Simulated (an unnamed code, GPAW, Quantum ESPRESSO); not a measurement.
# Angle-resolved view of monolayer AlClO, part 5 of 8

Aim: the bands that angle-resolved photoemission would see on monolayer AlClO, and the vacuum level.

unnamed code, Quantum ESPRESSO 7.5 and GPAW 26.7.0; DFT, LDA, plane-wave PAW, default files, scalar-relativistic (the session's first sound run).

So far. Step 4 (Bands by layer): The largest force component on a free atom is 0.107 eV/Å. The relaxation held a dispersion term that this run leaves out, so the two needn't agree; the term doesn't enter the levels.

## 7. Projected DOS and spectra

Level of this step: DFT, LDA, plane waves, ultrasoft GBRV pseudopotentials, scalar-relativistic (Quantum ESPRESSO).

projwfc.x splits the states by atom and shell, which the spectra need, since each shell has its own cross section.

File projwfc.in:

```
&projwfc
  prefix = 'pes'
  outdir = './tmp'
  filpdos = 'pes'
  ngauss = 0
  degauss = 0.00882
  DeltaE = 0.05
  Emin = -29.76
  Emax = 12.24
/
```

Command:

```bash
$ OMP_NUM_THREADS=1 mpirun -n 4 projwfc.x -in projwfc.in > projwfc.out
```

Log:

```text
[banner, memory and clock lines left out]
Program PROJWFC v.7.5 starts

          URL

     ./tmp/pes.save/

     IMPORTANT: XC functional enforced from input :
     Exchange-correlation= PZ
                           (   1   1   0   0   0   0   0)
     Any further DFT definition will be discarded
     Please, verify this is what you really want

     negative rho (up, down):  2.936E-02 0.000E+00

     Gaussian broadening (read from input): ngauss,degauss=   0    0.008820

     Calling projwave ....
     one sub-group per band group will be used

     linear algebra parallelized on   4 procs

  Problem Sizes
  natomwfc =           24
  nx       =           12
  nbnd     =           24
  nkstot   =           25
  npwx     =         1589
  nkb      =           80

     Atomic states used for projection
     (read from pseudopotential files):

     state #   1: atom   1 (Cl ), wfc  1 (l=0 m= 1)
     state #   2: atom   1 (Cl ), wfc  2 (l=1 m= 1)
     state #   3: atom   1 (Cl ), wfc  2 (l=1 m= 2)
     state #   4: atom   1 (Cl ), wfc  2 (l=1 m= 3)
     state #   5: atom   2 (Al ), wfc  1 (l=0 m= 1)
     state #   6: atom   2 (Al ), wfc  2 (l=1 m= 1)
     state #   7: atom   2 (Al ), wfc  2 (l=1 m= 2)
     state #   8: atom   2 (Al ), wfc  2 (l=1 m= 3)
     state #   9: atom   3 (O  ), wfc  1 (l=0 m= 1)
     state #  10: atom   3 (O  ), wfc  2 (l=1 m= 1)
     state #  11: atom   3 (O  ), wfc  2 (l=1 m= 2)
     state #  12: atom   3 (O  ), wfc  2 (l=1 m= 3)
     state #  13: atom   4 (O  ), wfc  1 (l=0 m= 1)
     state #  14: atom   4 (O  ), wfc  2 (l=1 m= 1)
     state #  15: atom   4 (O  ), wfc  2 (l=1 m= 2)
     state #  16: atom   4 (O  ), wfc  2 (l=1 m= 3)
     state #  17: atom   5 (Al ), wfc  1 (l=0 m= 1)
     state #  18: atom   5 (Al ), wfc  2 (l=1 m= 1)
     state #  19: atom   5 (Al ), wfc  2 (l=1 m= 2)
     state #  20: atom   5 (Al ), wfc  2 (l=1 m= 3)
     state #  21: atom   6 (Cl ), wfc  1 (l=0 m= 1)
     state #  22: atom   6 (Cl ), wfc  2 (l=1 m= 1)
     state #  23: atom   6 (Cl ), wfc  2 (l=1 m= 2)
     state #  24: atom   6 (Cl ), wfc  2 (l=1 m= 3)

 k =   0.0000000000  0.0000000000  0.0000000000
==== e(   1) =   -22.45051 eV ====
     psi = 0.295*[#   9]+0.295*[#  13]+0.137*[#   5]+0.137*[#  17]+0.058*[#   6]
          +0.058*[#  18]+0.005*[#   1]+0.005*[#  21]+0.002*[#  10]+0.002*[#  14]
          +0.002*[#   2]+0.002*[#  22]
    |psi|^2 = 0.997
==== e(   2) =   -19.42466 eV ====
     psi = 0.474*[#   9]+0.474*[#  13]+0.021*[#   6]+0.021*[#  18]+0.002*[#   5]
          +0.002*[#  17]
    |psi|^2 = 0.995
==== e(   3) =   -17.23634 eV ====
     psi = 0.352*[#   1]+0.352*[#  21]+0.104*[#   6]+0.104*[#  18]+0.026*[#   5]
          +0.026*[#  17]+0.010*[#   9]+0.010*[#  13]+0.004*[#  10]+0.004*[#  14]
          +0.002*[#   2]+0.002*[#  22]
    |psi|^2 = 0.997
==== e(   4) =   -17.03036 eV ====
     psi = 0.392*[#   1]+0.392*[#  21]+0.061*[#   6]+0.061*[#  18]+0.034*[#   5]
          +0.034*[#  17]+0.010*[#   9]+0.010*[#  13]+0.002*[#   2]+0.002*[#  22]

    |psi|^2 = 0.998
==== e(   5) =    -9.50319 eV ====
     psi = 0.385*[#  12]+0.385*[#  16]+0.109*[#   8]+0.109*[#  20]+0.004*[#   4]
          +0.004*[#  24]
    |psi|^2 = 0.995
==== e(   6) =    -8.49127 eV ====
     psi = 0.229*[#  10]+0.229*[#  14]+0.146*[#   2]+0.146*[#  22]+0.062*[#   5]
          +0.062*[#  17]+0.044*[#   1]+0.044*[#  21]+0.009*[#   6]+0.009*[#  18]
          +0.002*[#   9]+0.002*[#  13]
    |psi|^2 = 0.983
==== e(   7) =    -7.38423 eV ====
     psi = 0.418*[#  11]+0.418*[#  15]+0.073*[#   7]+0.073*[#  19]+0.006*[#   3]
          +0.006*[#  23]
    |psi|^2 = 0.994
==== e(   8) =    -6.17741 eV ====
     psi = 0.263*[#   2]+0.263*[#  22]+0.163*[#  10]+0.163*[#  14]+0.035*[#   9]
          +0.035*[#  13]+0.017*[#   5]+0.017*[#  17]+0.005*[#   1]+0.005*[#  21]
          +0.005*[#   6]+0.005*[#  18]
    |psi|^2 = 0.977
==== e(   9) =    -5.72893 eV ====
     psi = 0.290*[#  10]+0.290*[#  14]+0.166*[#   2]+0.166*[#  22]+0.015*[#   6]
          +0.015*[#  18]+0.013*[#   1]+0.013*[#  21]+0.011*[#   5]+0.011*[#  17]

    |psi|^2 = 0.990
==== e(  10) =    -5.40650 eV ====
     psi = 0.388*[#  12]+0.388*[#  16]+0.061*[#   8]+0.061*[#  20]+0.050*[#   4]
          +0.050*[#  24]
    |psi|^2 = 0.998
==== e(  11) =    -4.17760 eV ====
     psi = 0.429*[#  11]+0.429*[#  15]+0.063*[#   3]+0.063*[#  23]+0.002*[#   7]
          +0.002*[#  19]
    |psi|^2 = 0.987
==== e(  12) =    -4.16150 eV ====
     psi = 0.311*[#   2]+0.311*[#  22]+0.183*[#  10]+0.183*[#  14]
    |psi|^2 = 0.989
==== e(  13) =    -3.69655 eV ====
     psi = 0.478*[#   4]+0.478*[#  24]+0.012*[#  12]+0.012*[#  16]+0.006*[#   8]
          +0.006*[#  20]
    |psi|^2 = 0.992
==== e(  14) =    -3.63682 eV ====
     psi = 0.425*[#   4]+0.425*[#  24]+0.067*[#  12]+0.067*[#  16]+0.005*[#   8]
          +0.005*[#  20]
    |psi|^2 = 0.993
==== e(  15) =    -3.44352 eV ====
     psi = 0.403*[#   3]+0.403*[#  23]+0.066*[#  11]+0.066*[#  15]+0.028*[#   7]
          +0.028*[#  19]
    |psi|^2 = 0.995
==== e(  16) =    -3.41108 eV ====
     psi = 0.469*[#   3]+0.469*[#  23]+0.014*[#  11]+0.014*[#  15]+0.010*[#   7]
          +0.010*[#  19]
    |psi|^2 = 0.985
[...]
psi = 0.262*[#   5]+0.262*[#  17]+0.061*[#   9]+0.061*[#  13]+0.049*[#   2]
          +0.049*[#  22]+0.048*[#   1]+0.048*[#  21]+0.016*[#   6]+0.016*[#  18]

[...]
+0.026*[#  14]+0.017*[#   2]+0.017*[#  22]+0.015*[#   6]+0.015*[#  18]
          +0.001*[#   9]+0.001*[#  13]
[...]
+0.030*[#  21]+0.005*[#   9]+0.005*[#  13]+0.004*[#  10]+0.004*[#  14]

[...]
+0.005*[#  18]+0.004*[#   2]+0.004*[#  22]
[...]
+0.014*[#  17]+0.004*[#   9]+0.004*[#  13]
[...]
+0.013*[#  18]+0.003*[#   2]+0.003*[#  22]
[...]
+0.024*[#  14]+0.021*[#   1]+0.021*[#  21]
[...]
+0.004*[#  22]+0.003*[#   1]+0.003*[#  21]+0.002*[#   6]+0.002*[#  18]

[...]
k =   0.0000000000  0.1081687228  0.0000000000
[...]
+0.053*[#  18]+0.028*[#   8]+0.028*[#  20]+0.004*[#   1]+0.004*[#  21]
          +0.002*[#  10]+0.002*[#  14]+0.002*[#   2]+0.002*[#  22]+0.001*[#  12]
          +0.001*[#  16]
[...]
+0.017*[#  18]
[...]
+0.028*[#  17]+0.005*[#   9]+0.005*[#  13]+0.004*[#  10]+0.004*[#  14]
          +0.003*[#   2]+0.003*[#  22]
[...]
+0.031*[#  17]+0.010*[#   9]+0.010*[#  13]+0.003*[#   8]+0.003*[#  20]
          +0.002*[#   2]+0.002*[#  22]
[...]
+0.004*[#   2]+0.004*[#  22]
[...]
+0.031*[#  19]
[...]
+0.010*[#  19]
[...]
+0.003*[#  12]+0.003*[#  16]+0.001*[#   9]+0.001*[#  13]
[...]
+0.001*[#   4]+0.001*[#  24]+0.001*[#  12]+0.001*[#  16]
[...]
+0.001*[#   4]+0.001*[#  24]
[...]
+0.004*[#   8]+0.004*[#  20]+0.002*[#  12]+0.002*[#  16]
[...]
+0.005*[#   4]+0.005*[#  24]
[...]
+0.003*[#   1]+0.003*[#  21]+0.001*[#  12]+0.001*[#  16]
[...]
k =   0.0000000000  0.2163374457  0.0000000000
[...]
+0.001*[#  12]+0.001*[#  16]
[...]
+0.002*[#   2]+0.002*[#  22]
[...]
+0.020*[#   8]+0.020*[#  20]+0.013*[#   9]+0.013*[#  13]
[...]
+0.012*[#  17]+0.009*[#   6]+0.009*[#  18]
[...]
+0.006*[#  18]+0.005*[#   1]+0.005*[#  21]
[...]
+0.009*[#  18]+0.007*[#   9]+0.007*[#  13]
[...]
+0.001*[#   6]+0.001*[#  18]
[...]
+0.001*[#   9]+0.001*[#  13]
[...]
+0.004*[#  16]+0.004*[#  22]+0.003*[#   6]+0.003*[#  18]
[...]
+0.010*[#  12]+0.010*[#  16]+0.002*[#   8]+0.002*[#  20]
[...]
+0.002*[#   2]+0.002*[#  22]+0.001*[#  10]+0.001*[#  14]
[...]
+0.003*[#  14]+0.001*[#   2]+0.001*[#  22]
[...]
+0.002*[#   5]+0.002*[#  17]+0.002*[#  21]
[...]
k =   0.0000000000  0.3245061685  0.0000000000
[...]
+0.001*[#   1]+0.001*[#  21]
[...]
+0.002*[#  12]+0.002*[#  16]+0.001*[#   9]+0.001*[#  13]
[...]
+0.002*[#   2]+0.002*[#  22]
[...]
+0.020*[#   9]+0.020*[#  13]+0.001*[#   8]+0.001*[#  20]
[...]
+0.012*[#  21]+0.003*[#   6]+0.003*[#  18]
[...]
+0.007*[#  21]+0.002*[#   5]+0.002*[#  17]
[...]
+0.001*[#   9]+0.001*[#  13]+0.001*[#  17]
[...]
psi = 0.473*[#  11]+0.473*[#  15]+0.018*[#   7]+0.018*[#  19]
[...]
+0.002*[#  17]+0.002*[#  24]+0.001*[#   8]+0.001*[#  20]
[...]
+0.002*[#   8]+0.002*[#  20]+0.002*[#   9]+0.002*[#  13]
[...]
+0.008*[#   8]+0.008*[#  20]+0.004*[#   4]+0.004*[#  24]
[...]
+0.008*[#   8]+0.008*[#  10]+0.008*[#  14]+0.008*[#  20]
[...]
+0.024*[#   4]+0.024*[#  24]+0.018*[#   1]+0.018*[#  21]
[...]
+0.002*[#  17]+0.001*[#   2]+0.001*[#  22]
[...]
k =   0.0000000000 -0.4326748914  0.0000000000
[...]
+0.002*[#   1]+0.002*[#  21]+0.002*[#  10]+0.002*[#  14]
[...]
k =   0.1250000000  0.0000000000  0.0000000000
[...]
k =   0.1250000000  0.1081687228  0.0000000000
[...]
k =   0.1250000000  0.2163374457  0.0000000000
[...]
k =   0.1250000000  0.3245061685  0.0000000000
[...]
k =   0.1250000000 -0.4326748914  0.0000000000
[...]
k =   0.2500000000  0.0000000000  0.0000000000
[...]
k =   0.2500000000  0.1081687228  0.0000000000
[...]
k =   0.2500000000  0.2163374457  0.0000000000
[...]
k =   0.2500000000  0.3245061685  0.0000000000
[...]
+0.002*[#  14]
[...]
+0.002*[#   3]+0.002*[#  23]+0.002*[#   7]+0.002*[#  19]
[...]
+0.002*[#  12]+0.002*[#  16]+0.002*[#  11]+0.002*[#  15]
[...]
+0.001*[#   4]+0.001*[#  24]
[...]
+0.003*[#   2]+0.003*[#  22]
[...]
k =   0.2500000000 -0.4326748914  0.0000000000
[...]
+0.003*[#  12]+0.003*[#  16]+0.001*[#  10]+0.001*[#  14]
[...]
+0.003*[#  12]+0.003*[#  16]+0.001*[#  10]+0.001*[#  14]
[...]
+0.003*[#   3]+0.003*[#  23]+0.002*[#   2]+0.002*[#  22]
[...]
+0.003*[#   3]+0.003*[#  23]+0.002*[#   2]+0.002*[#  22]
[...]
+0.003*[#  20]+0.001*[#  12]+0.001*[#  16]
[...]
+0.002*[#   6]+0.002*[#  18]
[...]
+0.002*[#   6]+0.002*[#  18]
[...]
+0.002*[#  24]+0.002*[#   5]+0.002*[#  17]
[...]
+0.002*[#  24]+0.002*[#   5]+0.002*[#  17]
[...]
+0.002*[#   6]+0.002*[#  18]
[...]
+0.002*[#   6]+0.002*[#  18]
[...]
+0.002*[#   2]+0.002*[#  22]
[...]
+0.002*[#   2]+0.002*[#  22]
[...]
+0.006*[#  15]+0.004*[#   4]+0.004*[#  24]
[...]
+0.006*[#  15]+0.004*[#   4]+0.004*[#  24]
[...]
k =   0.3750000000  0.0000000000  0.0000000000
[...]
+0.023*[#  17]+0.004*[#  11]+0.004*[#  15]
[...]
+0.002*[#  23]
[...]
+0.003*[#  23]
[...]
+0.003*[#  24]
[...]
+0.010*[#  17]+0.001*[#   1]+0.001*[#  21]
[...]
+0.006*[#  22]+0.003*[#   7]+0.003*[#  19]
[...]
psi = 0.203*[#   3]+0.203*[#  23]+0.134*[#  11]+0.134*[#  15]+0.061*[#   5]
[...]
+0.015*[#   1]+0.015*[#  21]+0.010*[#   7]+0.010*[#  19]+0.003*[#   6]
          +0.003*[#  18]
[...]
psi = 0.433*[#  12]+0.433*[#  16]+0.062*[#   8]+0.062*[#  20]
    |psi|^2 = 0.990
==== e(  11) =    -5.85755 eV ====
     psi = 0.159*[#   3]+0.159*[#  23]+0.113*[#   2]+0.113*[#  22]+0.100*[#  11]
          +0.100*[#  15]+0.067*[#  10]+0.067*[#  14]+0.030*[#   6]+0.030*[#  18]
          +0.014*[#   7]+0.014*[#  19]+0.013*[#   5]+0.013*[#  17]
    |psi|^2 = 0.992
==== e(  12) =    -5.07922 eV ====
     psi = 0.196*[#   2]+0.196*[#  22]+0.168*[#  11]+0.168*[#  15]+0.074*[#  10]
          +0.074*[#  14]+0.018*[#   3]+0.018*[#  23]+0.016*[#   6]+0.016*[#  18]
          +0.010*[#   7]+0.010*[#  19]+0.006*[#   1]+0.006*[#  21]+0.006*[#   5]
          +0.006*[#  17]
    |psi|^2 = 0.987
==== e(  13) =    -4.63201 eV ====
     psi = 0.227*[#  10]+0.227*[#  14]+0.191*[#   2]+0.191*[#  22]+0.066*[#   3]
          +0.066*[#  23]+0.007*[#  11]+0.007*[#  15]+0.002*[#   7]+0.002*[#  19]
          +0.001*[#   5]+0.001*[#  17]+0.001*[#   1]+0.001*[#  21]
    |psi|^2 = 0.990
==== e(  14) =    -4.08330 eV ====
     psi = 0.285*[#   2]+0.285*[#  22]+0.187*[#  10]+0.187*[#  14]+0.019*[#   3]
          +0.019*[#  23]+0.001*[#   1]+0.001*[#  11]+0.001*[#  15]+0.001*[#  21]

    |psi|^2 = 0.990
==== e(  15) =    -3.33556 eV ====
     psi = 0.491*[#   4]+0.491*[#  24]+0.003*[#   8]+0.003*[#  20]
    |psi|^2 = 0.988
==== e(  16) =    -3.24272 eV ====
     psi = 0.490*[#   4]+0.490*[#  24]+0.006*[#  12]+0.006*[#  16]+0.001*[#   8]
          +0.001*[#  20]
    |psi|^2 = 0.994
==== e(  17) =     3.77466 eV ====
     psi = 0.256*[#   5]+0.256*[#  17]+0.057*[#   3]+0.057*[#  23]+0.019*[#   9]
          +0.019*[#  13]+0.018*[#  11]+0.018*[#  15]+0.009*[#  10]+0.009*[#  14]
          +0.005*[#   7]+0.005*[#  19]+0.003*[#   6]+0.003*[#  18]+0.003*[#   2]
          +0.003*[#  22]
    |psi|^2 = 0.743
==== e(  18) =     4.21939 eV ====
     psi = 0.172*[#   5]+0.172*[#  17]+0.056*[#   3]+0.056*[#  23]+0.026*[#  11]
          +0.026*[#  15]+0.022*[#   7
```

Numbers from this step:

```yaml
gap_from_the_dos_mesh: 6.065 eV
share_of_occupied_states_in_no_projected_shell: 0.0077 of the occupied states in the window
```

This run's widths, added to any smearing of the DOS itself: Gaussian 0.15 eV, Lorentzian 0.1 eV plus 0.08 an eV of depth. Intensity against binding energy, zero at the valence-band maximum; values in % of the maximum within 13 eV:

| binding energy (eV) | 21.2 eV | 150 eV | 400 eV | 1486.7 eV | 8047.8 eV |
| --- | --- | --- | --- | --- | --- |
| -1 | 1.51 | 1.69 | 1.65 | 1.89 | 0.663 |
| 0 | 22.3 | 20.8 | 23.9 | 25.2 | 4.51 |
| 1 | 92.8 | 94.3 | 91.6 | 90.5 | 16.8 |
| 2 | 61.9 | 68.4 | 58.5 | 56.1 | 12.8 |
| 3 | 25.0 | 29.9 | 24.9 | 25.8 | 8.63 |
| 4 | 26.6 | 34.1 | 26.0 | 26.7 | 10.0 |
| 5 | 20.4 | 28.1 | 21.4 | 25.3 | 13.6 |
| 6 | 12.8 | 19.2 | 12.7 | 14.8 | 8.88 |
| 7 | 7.63 | 11.5 | 7.47 | 9.13 | 5.80 |
| 8 | 1.59 | 2.76 | 2.29 | 3.80 | 2.92 |
| 9 | 0.667 | 1.65 | 1.80 | 3.87 | 3.38 |
| 10 | 0.399 | 1.66 | 2.20 | 5.48 | 5.13 |
| 11 | 0.273 | 2.37 | 3.55 | 9.77 | 9.61 |
| 12 | - | 5.19 | 8.46 | 25.0 | 25.5 |
| 13 | - | 19.0 | 32.2 | 99.1 | 104 |
| 14 | - | 17.3 | 29.0 | 87.6 | 90.4 |
| 15 | - | 7.30 | 11.2 | 28.6 | 26.0 |
| 16 | - | 11.2 | 15.7 | 31.0 | 20.4 |
| 17 | - | 21.1 | 28.7 | 52.2 | 29.5 |
| 18 | - | 18.5 | 25.1 | 45.4 | 25.3 |
| 19 | - | 10.6 | 14.5 | 26.4 | 15.1 |

Spectra as before, but with a recipe of its own (widths, and in some runs the light), which changes peak heights and what is resolved: Gaussian 0.15 eV, Lorentzian 0.1 eV plus 0.08 times the binding energy, linear light, analyser at 10°, emission 0° from the normal, Fermi edge at 20 K; some photon energies differ too.

(Part 5 of 8 ends here.)

[Logs are printed without paths, hosts, clocks, repeated set-up lines and the standing remarks that a program may print on its own settings, such as how far it seeks lower states.]

[Hosts, paths, dates, database ids (printed as entryN), source tags and the programs' standing remarks are cut or masked in the printed files.]

[Maps of the electrostatic potential energy from the unnamed code leave out the sawtooth potential of an applied field or a dipole correction, so their vacuum need not be flat; work functions include it.]
